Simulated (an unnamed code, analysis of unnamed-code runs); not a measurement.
# LiBr (Fm-3m): V_Br, q = +1, part 2 of 2

Aim: the structure, spin and electronic states of V_Br in LiBr (Fm-3m) with charge +1. The model is a cell of 32 host atoms with 1 Br taken out.

unnamed code; plane-wave PAW DFT, PBE; relaxation and single points of a defect supercell at fixed charge in a uniform background.

So far: The starting structure; Relaxation, PBE.

### 3. Levels and charges at this geometry

Level of this step: plane-wave PAW DFT, PBE; single point of a charged defect supercell on the structure relaxed with PBE (unnamed code).

This run also reports how far each state near the gap is spread.

The input, qp1.point/input.yaml:

```yaml
crystal:
  checkpoint: "../qp1.relax_smeared.run"
  host: checkpoint
total_charge: 1
basis:
  ecutwfc: 420
  xc_grid: 2
hamiltonian:
  xc: pbe
kpoints:
  mp_grid: { grid: [1, 1, 1] }
scf:
  occupations: { method: fermi_dirac, width: 0.01 }
  max_iter: 80
output:
  forces: true
  eigenvalues: true
  charged_corrections:
    epsilon: 3.56
    static_epsilon: 12.63
    defect_position: [0.5, 0.5, 0.5]
  eigenstates: { localisation: true }
  populations: true
  band_densities: [{ bands: [v1, v1] }, { bands: [c1, c1] }]
  write_density: true
  write_potential: true
  volumetric_format: npy
  elf: true
checkpoint:
  read: "../qp1.relax_smeared.run"
  write: "../qp1.point.run"
  compress: false
  write_wavefunctions: false
  write_every: 100000
```

The run is started by

```sh
> dft run input.yaml --threads 4 --pin off --max-ram 7536MiB --backend cpu --events-out ev --progress --plain --runs-dir out
```

Numbers of over 12 decimals in the logs are rounded to 6 here.

The log of the run:

```text
[...]
crystal.checkpoint: the structure is that of <dir>, a `relax` run, at its step 4: its result, under pbe at a charge of 1 e; 31 atoms read, 0 with a starting moment; crystal.structure_sha256 for this input is
[...]
Crystal: 31 atoms, lattice volume = 668.729 Å³
Basis set: ecut = 420 eV, 13067 PW (Γ), exchange–correlation on 128×128×128 points (8 copies of the dense FFT grid, shifted against one another)
Bands: 107, of which v1, the nominal top of the filled ones, is band 76 counted from 1 (75 counted from 0)
Symmetry: 1 space group operations
[...]
k-points: 1
[...]
SCF iter   1: F=—  HF=-45073.541405 eV  |F-HF|=—  |Δ(HF+E_count)|=         —  Δρ=1.35e-6  dr2=1.80e-8  ethr=3.76e-11  ⟨swp⟩=4.0  Hψ=258  notcnv=0
[...]
SCF iter   2: F=-45073.541405 eV  HF=-45073.541405 eV  |F-HF|=6.77e-9  |Δ(HF+E_count)|=   7.39e-9  Δρ=7.22e-7  dr2=4.79e-9  ethr=1.19e-11  ⟨swp⟩=7.0  Hψ=520  notcnv=0
SCF 1 converged in 2 iterations: F = -45073.541405 eV  dr2 = 4.79e-9
[...]
WARN: The input density's exchange-correlation potential varies sharply where the density is thin. Do not read a vacuum level from v_tot or v_xc, or from such a field of the output density. [...]
SCF converged after 2 iterations
Free energy (F): -45073.541405 eV
[...]
Internal energy: -45073.541405 eV  (E = F + TS)
E sigma→0 (E₀):  -45073.541405 eV
Fermi energy:    3.838247 eV
[...]
--- Forces (eV/Å), atoms counted from 1 ---
  atom   1  Li    -0.00111596    -0.00032928    -0.00083565
  atom   2  Li     0.00050103    -0.00033185    -0.00030734
  [... 3 atoms left out ...]
  atom   6  Li    -0.00061621    -0.00068602    -0.00012796
  atom   7  Li     0.00032974    -0.00003425    -0.00020626
  [... 2 atoms left out ...]
  atom  10  Li     0.00049595     0.00025607    -0.00003006
  [... 1 atom left out ...]
  atom  12  Li    -0.00023588     0.00136617     0.00099066
  [... 2 atoms left out ...]
  atom  15  Li     0.00072423    -0.00045688     0.00039378
  atom  16  Li     0.00037752    -0.00026865    -0.00058734
  [... 3 atoms left out ...]
  atom  20  Br    -0.00001623    -0.00014466    -0.00027782
  [... 1 atom left out ...]
  atom  22  Br    -0.00077221    -0.00013030    -0.00011605
  [... 6 atoms left out ...]
  atom  29  Br    -0.00028152     0.00059838     0.00070004
  atom  30  Br    -0.00003091     0.00023892    -0.00010499
  [... 1 atom left out ...]
  max |Σ_I F_I| component: 6.36e-6 eV/Å
--- Charged-cell corrections in eV (Makov–Payne, q = +1.000 e, ε = 3.560 of the electrons, 12.630 with the ions) ---
[...]
E_corr1          = +0.668018  (monopole, q²α_M/2εL)
  F Makov-Payne    = n/a  (the rows are of the electrons' constant alone; dft place-levels tells what screens the charge)
[...]
--- Band table (eV) ---
[...]
--- Löwdin populations: 31 sites ---
  site symbol       q [e]
     0     Li      2.3882
     1     Li      2.3784
  [... 3 atoms left out ...]
     5     Li      2.3663
     6     Li      2.3664
  [... 2 atoms left out ...]
     9     Li      2.3664
  [... 1 atom left out ...]
    11     Li      2.3664
  [... 2 atoms left out ...]
    14     Li      2.3664
    15     Li      2.3663
  [... 3 atoms left out ...]
    19     Br      7.5367
  [... 1 atom left out ...]
    21     Br      7.5366
  [... 6 atoms left out ...]
    28     Br      7.5366
    29     Br      7.5366
  [... 1 atom left out ...]
  spilling = 0.006093 (of n_electrons = 152.000000)
--- Band densities, each state counted as filled ---
  window                                       electrons  max residual (eV)  cut levels
  bands: [v1, v1]                               2.000000             2.1e-9           1
  bands: [c1, c1]                               2.000000             8.2e-5           0
```

It took 0.97 s on 4 threads of Intel Xeon 6975P-C (Granite Rapids), shared host; peak memory 0.65 GiB; 2.8 s of CPU time.

From eigenstates.tsv, first k-point; energies on the run's zero. The participation number counts the atoms that a state is spread over, of 31; bands count from 0.

```csv
spin,band,energy (eV),occupation,participation,largest share on,share
both,70,1.501,2.00,7.3,Br29,0.17
both,71,1.501,2.00,8.1,Br21,0.20
both,72,1.502,2.00,7.7,Br22,0.21
both,73,1.611,2.00,17.4,Br26,0.08
both,74,1.611,2.00,17.4,Br28,0.07
both,75,1.611,2.00,17.4,Br24,0.08
both,76,6.055,0.00,20.7,Li6,0.08
both,77,7.537,0.00,20.1,Li1,0.08
both,78,8.040,0.00,15.3,Li5,0.10
both,79,8.040,0.00,15.3,Li2,0.13
both,80,8.208,0.00,23.9,Li1,0.07
```

Under PBE at the zone centre alone, the highest filled state is spread over 17 of 31 atoms, and the lowest empty one, 4.44 eV above it, is spread over 21 of 31 atoms.

Löwdin populations of the atoms near the centre, and their excess over far atoms of the same element, which can also hold differences between inequivalent host sites (the log counts sites from 0):

```csv
atom,distance from the centre (Å),electrons,excess
Li16,2.99,2.366,-0.016
Li10,2.99,2.366,-0.016
Li15,2.99,2.366,-0.016
Li7,3.01,2.366,-0.016
Li12,3.01,2.366,-0.016
Li6,3.01,2.366,-0.016
Br29,3.82,7.537,0.000
Br30,3.82,7.537,0.000
```

Smooth density of the highest filled band in the ac plane at fractional y = 0.500, through the centre, with atoms of Li and Br within 0.45 Å of it.

Ten even steps from '0' (-0.60 × 1e-2 Å⁻³) to '9' (2.59 × 1e-2 Å⁻³), each cell a mean:
```
354221111112222211111123585
643211122222222221111123587
322112233332222111111123444
221122457642211111111122222
111224579842211111111112211
112245217632111111111111111
112368425422111111111111111
122479864322111111111111111
122355532221111111111111111
122232222211111111111111121
122222211111111111111111222
122211111111111111111111222
122211111111111111111112222
122111111111111111122222222
111111111111111112223343221
111111111111111122346775321
111111111111111123456995321
111111111111111224630464221
111111111111111235964542211
222221111111111235886422111
333322111111112234543221122
566422111112222222222211224
687422111112222222211112345
156321111111121111111122463
```
Columns run along a (9.5 Å), rows up along c (9.5 Å). Atoms in or near the plane, at fractional coordinates: Li at (0.00, 0.50), Li at (0.23, 0.23), Li at (0.50, 0.00), Li at (0.77, 0.77), Br at (0.00, 0.00), Br at (0.25, 0.75), Br at (0.74, 0.25).

Smooth density of the lowest empty band in the ac plane at fractional y = 0.500, through the centre, with atoms of Li and Br within 0.45 Å of it.

Ten steps, logarithmic in the rise over the least value, from '_' (0.00 × 1e-2 Å⁻³) to '@' (2.03 × 1e-2 Å⁻³), each cell a mean:
```
****--::++++++++++====--::==::::----========--..++##**
**----++****++++==----::::::::--------====--::..++####
..--++******++--::....::------------======::____::----
==++******++----====....--========++++++--::..____..::
++++****++::==**####--::==++**********++**%%++..::--==
++++++==::==++++%%##::==**######%%%%%%**##%%==--======
++++==::--****##%%====**##%%%%%%@@@@@@%%##++++========
====--..==##%%##++==##%%%%@@@@@@@@@@@@@@%%##**====--==
====--__::++==--==##%%@@@@@@@@@@@@@@@@@@%%##++==----==
----::..__..--++##%%@@@@@@@@@@@@@@@@@@@@%%##++==------
::::::----==++##%%@@@@@@@@@@@@@@@@@@@@%%##**++==----::
++--::--==++**##%%@@@@@@@@@@@@@@@@@@@@%%##**++==--::==
==::----==++##%%@@@@@@@@@@@@@@@@@@@@@@%%##++==----::--
::------==**##%%@@@@@@@@@@@@@@@@@@@@%%##++==::::::::::
==------++**##%%@@@@@@@@@@@@@@@@@@%%##++::::..__::--==
==----==++**%%@@@@@@@@@@@@@@@@@@%%##====**##++::::====
========++**##%%@@@@@@@@@@%%%%%%##==++%%%%##**::--==++
++==========**##%%%%%%%%%%####**==--%%##++++==::==++++
++==----::%%%%**########******==::++%%##++==::++++**++
==--::__..++++==++**++++++++==--..==****--::++******++
......______--==============--::..__....--++******++--
++**++::__::--====----------::::::::--==++******++--::
####**--..--======------::::::::--====++++++++++::--**
++****::--==++++======--::++==::--====++++++==----****
```
Columns run along a (9.5 Å), rows up along c (9.5 Å). Atoms in or near the plane, at fractional coordinates: Li at (0.00, 0.50), Li at (0.23, 0.23), Li at (0.50, 0.00), Li at (0.77, 0.77), Br at (0.00, 0.00), Br at (0.25, 0.75), Br at (0.74, 0.25).

Electrostatic potential energy in the ac plane at fractional y = 0.500, through the centre, with atoms of Li and Br within 0.45 Å of it. With pseudopotentials it is smooth inside the atoms' cores, unlike the true potential.

Ten even steps from '0' (-61 eV) to '9' (8 eV), each cell a mean:
```
027999999998646899999999710
479999999998878999999999842
999999999999999999999999988
999999877899999999998789999
999996201699999999975468999
999982000599999999864469999
999960002899999999876689999
999973137999999999988999999
999998899999999999999999999
889999999999999999999999999
668999999999999999999999997
358999999999999999999999974
579999999999999999999999975
899999999999999999999999987
999999999999999999999999999
999999999999999999986579999
999998778999999999720048999
999986457999999998200048999
999974358999999998200179999
999976689999999998534799999
999998999999999999989999999
668999999999998999999999998
005899999999866799999999972
004999999998634799999999820
```
Columns run along a (9.5 Å; values clipped at the 3rd and 97th percentile), rows up along c (9.5 Å). Atoms in or near the plane, at fractional coordinates: Li at (0.00, 0.50), Li at (0.23, 0.23), Li at (0.50, 0.00), Li at (0.77, 0.77), Br at (0.00, 0.00), Br at (0.25, 0.75), Br at (0.74, 0.25).

From the caveats of place-levels on the PBE run of this state at the zone centre alone, each cut to its opening words:

- charge +1: its only k-point is the zone centre, where a defect's energies can be off by tenths of an eV or more
- charge +1: its alignment with the host at atomic sites is doubtful: the mean over the far sites moves by +0.2883 eV from their farther parts to their nearer, more than [...]

### 4. Outcome

- charge: +1
- total moment: none, the run has no spin polarisation
- energy gained in the first finished relaxation of this state as set up: 0.77 eV, from the randomly displaced start
- largest displacement from the ideal sites: 0.25 Å
- atoms nearest to the centre: Li 2.99, Li 2.99, Li 2.99, Li 3.01, Li 3.01, Li 3.01 Å
- correction by place-levels, image charge and alignment (PBE): -0.23 eV
- highest filled state at the first k-point: spread over 17 of 31 atoms
- lowest empty state at the first k-point: 4.44 eV above it, spread over 21 of 31 atoms

**Reading.** At charge +1 the cell relaxes by 0.77 eV from its start (a figure that depends in part on that start) in its first finished relaxation; after the last one (PBE) atoms stand up to 0.25 Å from the ideal sites; at the first k-point the highest filled state is spread over 17 of 31 atoms and the lowest empty one lies 4.44 eV above it. place-levels (PBE) holds charge +1 at 0 μB, and puts (+1/0) at 3.77 eV above the valence top, with a gap of 4.91 eV. The energy fell by 0.775 eV from the randomly displaced start; against the sites as typed, Li16 ends farthest off, by 0.25 Å, once the mean shift is taken out. Against a neutral run at the same places, place-levels reads the difference in charge as narrow (1.20 Å where it is widest against the cell, wide from 1.35 Å); the carrier so read can be that of either run. What this leaves open: sampling at the zone centre alone can move energies of charged and open-shell states by tenths of an eV or more in cells of this size; PBE makes the gap too small and tends to spread out bound carriers.

[Logs are printed without paths, hosts, clocks, repeated set-up lines and the standing remarks that a program may print on its own settings, such as how far it seeks lower states.]

[Hosts, paths, dates, database ids (printed as entryN), source tags and the programs' standing remarks are cut or masked in the printed files.]

[A defect's name tells the site on which it was built; relaxed atoms can leave that site.]

[For some hosts the program warned that the k-mesh of the response run may be too coarse for force constants and the static dielectric constant; such warnings are not shown here.]
